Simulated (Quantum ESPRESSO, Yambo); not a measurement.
# Excitons of Mg2Si (Fm-3m): kernels and approximations, part 3 of 3

Wanted: excitons and ε₂ of Mg2Si (Fm-3m), with cost.

Quantum ESPRESSO 7.5 and Yambo 5.3.0; PBE and many-body steps on it, plane waves. Known limits of the many-body steps: not at the basis limit; mesh may overstate the screening; coarse k mesh; bindings not settled in the k mesh.

So far. Step 9 (Finite momentum (q 3)): The lowest state lies at 1.328 eV.

## 11. Bands beyond the database

Level of this step: Bethe-Salpeter equation on PBE with a scissors shift, plane waves, norm-conserving pseudopotentials (Yambo).

bse9.in

```
optics
bss
bse
em1s
dipoles
rim_cut
RandQpts= 1000000
RandGvec= 1 RL
Chimod= "HARTREE"
BSKmod= "SEX"
BSEmod= "resonant"
BSSmod= "d"
BSENGexx= 30 Ry
BSENGBlk= 6 Ry
% BSEQptR
 1 | 1 |
%
% BSEBands
 12 | 299 |
%
% BEnRange
 0 | 5 | eV
%
% BDmRange
 0.1 | 0.1 | eV
%
BEnSteps= 101
% BLongDir
 1 | 0 | 0 |
%
% BndsRnXs
 1 | 136 |
%
NGsBlkXs= 6 Ry
% LongDrXs
 1 | 1 | 1 |
%
% KfnQP_E
 0.502 | 1.0 | 1.0 |
%
WRbsWF
```

On the command line:

```bash
OMP_NUM_THREADS=1 mpirun -n 4 yambo -F bse9.in -J bse9,bse3_W -C bse9 > bse9.log
```

Log:

```text
 Yambo, version 5.3.0

 [02] CORE Variables Setup
 =========================

  [... cell, symmetries and grids as in the set-up ...]

  [02.05] Energies & Occupations
  ==============================

  [X] === General ===
  [X] Electronic Temperature                        :  0.000000  0.000000 [eV K]
  [X] Bosonic    Temperature                        :  0.000000  0.000000 [eV K]
  [X] Finite Temperature mode                       : no
  [X] El. density                                   :  0.37493E+24 [cm-3]
  [X] Fermi Level                                   :  5.863858 [eV]

  [X] === Gaps and Widths ===
  [X] Conduction Band Min                           :  0.202745 [eV]
  [X] Valence Band Max                              :  0.000000 [eV]
  [X] Filled Bands                                  :  12
  [X] Empty Bands                                   :   13  279
  [X] Direct Gap                                    :  1.861212 [eV]
  [X] Direct Gap localized at k                     :  1
  [X] Indirect Gap                                  :  0.202745 [eV]
  [X] Indirect Gap between kpts                     :   1   7
  [X] Last valence band width                       :  2.659366 [eV]
  [X] 1st conduction band width                     :  2.470837 [eV]

 [03] Transferred momenta grid and indexing
 ==========================================

 IBZ Q-points                                      :   8
 BZ  Q-points                                      :   64

 K/Q-points units:
 rlu = crystal or reduced units; cc = cartesian coordinates; iku = interal k-units

 Q [1]          [rlu]:  0.000000  0.000000  0.000000
 Q [2]          [rlu]: -0.54531E-17 -0.54531E-17  0.25000
 Q [3]          [rlu]:  0.10906E-16  0.10906E-16 -0.50000
[...]
[K+QP] Direct Gap                                 :  2.363212 [eV]
  [K+QP] Direct Gap localized at k                  :  1
  [K+QP] Indirect Gap                               :  1.206745 [eV]
  [K+QP] Indirect Gap between kpts                  :   1   7
  [K+QP] Last valence band width                    :  2.659366 [eV]
  [K+QP] 1st conduction band width                  :  2.470837 [eV]

  [coarse-grid] Minimum Bare Gap        [ev]:  0.202745
  [coarse-grid] Minimum Gap Correction  [ev]:  1.004000

  Eqp @ K [1]
  -75.97768 -75.97459 -42.75387 -42.75387 -42.75387 -42.73945 -42.73945 -42.73945
   -9.1202     -0.14114E-10 -0.64213E-11   0.0000       2.3632       3.0658       3.0658       3.0658
    6.17445   6.17445   6.97838   7.80611   7.80611   7.80611  11.71007  17.50930
  Eqp @ K [2]
[...]
Eqp @ K [3]
[...]
Eqp @ K [4]
[...]
Eqp @ K [5]
[...]
[... 2 further k-points ...]
  Eqp @ K [8]
[...]
-7.081947 -3.603816 -3.603816 -2.659366  3.677582  4.572188  4.572188  4.905465
    9.46471   9.46471   9.47821  11.43043  12.39312  12.40421  13.28496  13.28496

 [06] Dipoles
 ============

  [06.01] Setup: observables and procedures
  =========================================

  [WARNING] [r,Vnl^pseudo] included in position and velocity dipoles.

  [WARNING] In case H contains other non local terms, these are neglected

 [07] Static Dielectric Matrix
 =============================

 [08] Bethe Salpeter Equation driver
 ===================================

  [08.01] Bethe Salpeter Equation @q1
  ===================================

   [08.01.01] Transition pre-analysis @q1
   ======================================

   [08.01.02] Transition Groups build-up @q1
   =========================================

   [BSK] Transition groups (total):  16
   [BSK] Size (resonant):  17666
   [BSK]         (total):  17666
   [BSK] N. of matrices :  1

   [08.01.03] Loading Dipoles @q1
   ==============================

[ERROR] STOP signal received while in[08.01.03] Loading Dipoles @q1
[ERROR] [DIP] Header not correct or missing while reading dipoles
```

The run stopped with an error.

The program's words: [ERROR] STOP signal received while in[08.01.03] Loading Dipoles @q1 [ERROR] [DIP] Header not correct or missing while reading dipoles

The fault put into this input: bands beyond the database.

## 12. Empty states on the mesh, 6×6×6 mesh, 79 bands

This step: Quantum ESPRESSO 7.5; DFT, PBE, plane waves, norm-conserving pseudopotentials.

pw.in

```
&control
  calculation = 'nscf'
  prefix = 'x'
  outdir = 'o'
  pseudo_dir = 'pseudo'
/
&system
  ibrav = 0
  nat = 3
  ntyp = 2
  ecutwfc = 76.0
  nbnd = 79
  force_symmorphic = .true.
/
&electrons
  conv_thr = 1e-9
  electron_maxstep = 80
  diago_full_acc = .true.
  diago_thr_init = 5e-6
/
ATOMIC_SPECIES
  Mg 24.305 Mg.upf
  Si 28.085 Si.upf
CELL_PARAMETERS angstrom
  -0.0000000000 3.1750000000 3.1750000000
  3.1750000000 -0.0000000000 3.1750000000
  3.1750000000 3.1750000000 -0.0000000000
ATOMIC_POSITIONS crystal
  Mg 0.2500000000 0.2500000000 0.2500000000
  Mg 0.7500000000 0.7500000000 0.7500000000
  Si 0.0000000000 0.0000000000 0.0000000000
K_POINTS automatic
  6 6 6 0 0 0
```

On the command line:

```bash
OMP_NUM_THREADS=1 mpirun -n 4 pw.x -nk 4 -in pw.in > pw.out
```

Log:

```text
[banner, memory and clock lines left out]
Program PWSCF v.7.5 starts

     Atomic positions and unit cell read from directory:
     o/x.save/

     Message from routine setup:
     using ibrav=0 with symmetry is DISCOURAGED, use correct ibrav instead

     G-vector sticks info

     bravais-lattice index     =            0
     lattice parameter (alat)  =       8.4851  a.u.
     unit-cell volume          =     431.9742 (a.u.)^3
     number of atoms/cell      =            3
     number of atomic types    =            2
     number of electrons       =        24.00
[...]
k = 0.1179 0.1179-0.1179 (  4834 PWs)   bands (ev):

[...]
55.2070  56.2496  56.2496  57.4935  57.4935  59.1395  59.1396

          k = 0.2357 0.2357-0.2357 (  4813 PWs)   bands (ev):

[...]
44.6540  44.6540  46.2467  46.2467  46.8522  46.8522  46.8653  47.3050
    49.0048  49.3693  49.3693  49.9438  50.7915  50.7915  51.8368  52.5725
    52.5725  54.0079  54.0079  54.0136  56.0772  57.4203  57.4203

          k =-0.3536-0.3536 0.3536 (  4850 PWs)   bands (ev):

     [... further k-points ...]

     highest occupied, lowest unoccupied level (ev):     5.8639    6.0666

     XML data file, pseudopotentials, collected wavefunctions
```

The job ended after 11 s (4 MPI ranks; peak memory 0.34 GiB; 45 s of CPU time).

This step gave:

```yaml
gap: 0.2027 eV
k_of_the_valence_top: 0, 0, 0
k_of_the_conduction_bottom: 0, -0.5, -0.5
least_direct_gap: 1.861 eV
k_points_computed: 16
lowest_point_of_the_top_converged_band_above_the_valence_top: 49.94 eV
```

On this mesh the gap is 0.203 eV.

## 13. Conversion and set-up

This step: Yambo 5.3.0; conversion and set-up on PBE, plane waves, norm-conserving pseudopotentials.

On the command line:

```bash
(cd o/x.save; p2y > p2y.log; mv SAVE ../..); yambo > setup.log
```

Log:

```text
 Yambo, version 5.3.0

 [02] CORE Variables Setup
 =========================

  [02.01] Unit cells
  ==================

  Cell kind             :  FCC
  Atoms in the cell     :  Mg  Si
  number of Mg atoms    :  2
  number of Si atoms    :  1

  List of atomic masses
  Mass of Mg    :  24.30500
  Mass of Si    :  28.08500

  List of atomic coordinates    : [cc]
  Mg1       :  2.999940  2.999940  2.999940  order 1
  Mg2       :  8.999821  8.999821  8.999821  order 2
  Si1       :  0.000000  0.000000  0.000000  order 3

[...]
Q [ 1]         [rlu]:  0.000000  0.000000  0.000000
 Q [ 2]         [rlu]:  0.94081E-17 -0.18347E-16  0.16667
 Q [ 3]         [rlu]:  0.18816E-16 -0.36695E-16  0.33333
[...]
Q [ 8]         [rlu]:  0.10906E-16  0.16667     -0.33333
 Q [ 9]         [rlu]:  0.89394E-17  0.16667     -0.16667
 Q [10]         [rlu]:  0.99843E-17  0.33333      0.33333
     [... 4 further rows ...]
 Q [15]         [rlu]:  0.166667  0.333333 -0.333333
 Q [16]         [rlu]:  0.166667 -0.500000 -0.333333

  [03.01] X indexes
  =================

   [03.01.01] Sigma indexes
   ========================

 [06] Game Over & Game summary
```

## 14. k mesh (6×6×6)

This step: Bethe-Salpeter equation on PBE with a scissors shift, plane waves, norm-conserving pseudopotentials.

bse11.in, as its differences from bse9.in of step 11:

```diff
@@ -13,3 +13,3 @@
 BSENGexx= 30 Ry
-BSENGBlk= 6 Ry
+BSENGBlk= 4 Ry
 % BSEQptR
@@ -18,3 +18,3 @@
 % BSEBands
- 12 | 299 |
+ 10 | 16 |
 %
@@ -31,5 +31,5 @@
 % BndsRnXs
- 1 | 136 |
+ 1 | 79 |
 %
-NGsBlkXs= 6 Ry
+NGsBlkXs= 4 Ry
 % LongDrXs
```

On the command line:

```bash
OMP_NUM_THREADS=1 mpirun -n 4 yambo -F bse11.in -J bse11 -C bse11 > bse11.log
```

Log:

```text
 Yambo, version 5.3.0

 [02] CORE Variables Setup
 =========================

  [... cell, symmetries and grids as in the set-up ...]

  [02.05] Energies & Occupations
  ==============================

  [X] === General ===
  [X] Electronic Temperature                        :  0.000000  0.000000 [eV K]
  [X] Bosonic    Temperature                        :  0.000000  0.000000 [eV K]
  [X] Finite Temperature mode                       : no
  [X] El. density                                   :  0.37493E+24 [cm-3]
[...]
[08.01.04] Independent Particles properties @q1
   ===============================================

   ==========================================================

   [BSE] Exchange components :  1291
   [BSE] Correlation components :    65   385

    [08.01.05.01] Screened interaction header I/O
    =============================================

    [08.01.05.02] Main kernel loop
    ==============================

    [08.01.05.03] Wave-Function Phases
    ==================================

    [BSE] WF phases found       :  65.10417 [o/o]

   [08.01.06] BSE solver(s) @q1
   ============================

   [08.01.07] Diago Solver @q1
   ===========================

 [11] Game Over & Game summary
```

Numbers from this step:

```yaml
transitions_in_the_window: 2592
direct_gap_of_the_transition_levels: 2.363 eV
lowest_state: 2.283 eV
first_strong_exciton_over_a_fiftieth_of_the_strongest_listed: 2.283 eV
binding_of_the_lowest_state_below_the_direct_gap: 0.08021 eV
coulomb_term_of_one_mesh_cell: 0.08989 eV
```

The binding is 0.89 times the screened Coulomb term of one mesh cell (0.09 eV), so it is not shown settled.

The lowest state lies at 2.283 eV, 0.080 eV under the direct gap.

Field along x; broadening 0.1 eV; transition window only. Limits: finite bands, cutoff and mesh; exciton not shown settled in the k mesh. Table of ε₂ by photon energy; read off at these points:

```
photon energy (eV)    BSE  no electron-hole interaction
              0.00  0.331                         0.279
              0.20  0.387                         0.321
              0.40  0.458                         0.373
              0.60  0.552                         0.440
              0.80  0.680                         0.527
              1.00  0.860                         0.644
              1.20   1.13                         0.808
              1.40   1.55                          1.05
              1.60   2.30                          1.43
              1.80   3.82                          2.08
              2.00   7.98                          3.43
              2.20   28.6                          7.35
              2.35   70.0                          18.7
              2.40   68.7                          25.7
              2.60   57.8                          40.1
              2.70   65.7                          44.9
              2.80   53.8                          59.5
              3.00   54.9                          59.7
              3.10   36.7                          76.4
              3.20   25.2                          63.6
              3.40   9.52                          22.8
              3.60   10.2                          12.3
              3.80   11.3                          16.6
              4.00   7.13                          12.2
              4.20   4.72                          5.80
              4.40   5.06                          5.92
              4.60   7.28                          10.1
              4.80   4.18                          5.56
              5.00   5.81                          5.11
```

## 15. The runs together

```
                                   run   mesh  transitions  broadening (eV)  direct gap (eV)  lowest state (eV)  binding (eV)  mesh cell's term (eV)  tallest peak (eV)  height
                              excitons  4×4×4          768              0.1            2.363              2.259         0.104                  0.092               2.30     146
            triplet (no exchange term)  4×4×4          768              0.1            2.363              2.200         0.163                  0.092                  -       -
                   beyond Tamm-Dancoff  4×4×4          768              0.1            2.363              2.257         0.106                  0.092               2.25     142
                 finite momentum (q 2)  4×4×4          768              0.1                -              2.013             -                      -               4.85    26.4
                 finite momentum (q 3)  4×4×4          768              0.1                -              1.328             -                      -                  -       -
RPA with local fields (no direct term)  4×4×4          768              0.1            2.363                  -             -                      -               3.15     123
                        k mesh (6×6×6)  6×6×6         2592              0.1            2.363              2.283         0.080                  0.090               2.35    70.0
```

## 16. Results

| Item | Value |
| --- | --- |
| excitons | lowest state 2.259 eV (not settled in the k mesh) |
| triplet (no exchange term) | lowest state 2.200 eV (not settled in the k mesh) |
| beyond Tamm-Dancoff | lowest state 2.257 eV (not settled in the k mesh) |
| finite momentum (q 2) | lowest state 2.013 eV (not settled in the k mesh) |
| finite momentum (q 3) | lowest state 1.328 eV (not settled in the k mesh) |
| RPA with local fields (no direct term) | tallest peak 3.1 eV |
| k mesh (6×6×6) | lowest state 2.283 eV (not settled in the k mesh) |

What this shows: On the 4×4×4 mesh the lowest exciton lies at 2.259 eV, 0.104 eV below the direct gap; one cell of the mesh carries a screened Coulomb term of 0.09 eV, so this binding is not shown settled. Triplet (no exchange term), against «excitons (4×4×4)»: the lowest state moves by −0.059 eV (keys changed: BSENGexx, BEnRange and BEnSteps). Triplets are dark. Beyond Tamm-Dancoff, against «excitons (4×4×4)»: the lowest state stays within 0.01 eV (keys changed: BSEmod, BEnRange and BEnSteps). Finite momentum (q 2), against «excitons (4×4×4)»: the lowest state moves by −0.246 eV (keys changed: BSEQptR, BEnRange and BEnSteps). Finite momentum (q 3), against «excitons (4×4×4)»: the lowest state moves by −0.931 eV (keys changed: BSEQptR, BEnRange and BEnSteps). RPA with local fields (no direct term), against «excitons (4×4×4)»: the tallest peak goes from 2.30 eV to 3.15 eV (keys changed: BSKmod, BSSmod and BSHayTrs). k mesh (6×6×6), against «excitons (4×4×4)»: the lowest state moves by +0.024 eV (keys changed: BndsRnXs, NGsBlkXs, BSENGBlk, BEnRange, BEnSteps and the mesh). A rigid shift treats all transitions alike. In the G0W0 table the openings from the upper filled bands to the empty bands at the same k run from +0.46 to +0.73 eV (median +0.56), where the shift is +0.50 eV, so peaks stand off by such differences. Lines within a few meV of each other can be one level split by numerical noise, or distinct levels. Screening is static and electronic alone, and only transitions inside the band window count. The RPA ε∞ on this mesh reaches over 25; with a narrow direct gap a coarse mesh can overstate it, and the correction is then too small.

[Paths, hosts, dates, memory and timing lines, banners, echoed tables and standing remarks are left out of the program output.]

[Logs are printed without paths, hosts, clocks, repeated set-up lines and the standing remarks that a program may print on its own settings, such as how far it seeks lower states.]

[Runs of the session that timed out or met a known fault of the program may be left out.]

[Hosts, paths, dates, database ids (printed as entryN), source tags and the programs' standing remarks are cut or masked in the printed files.]
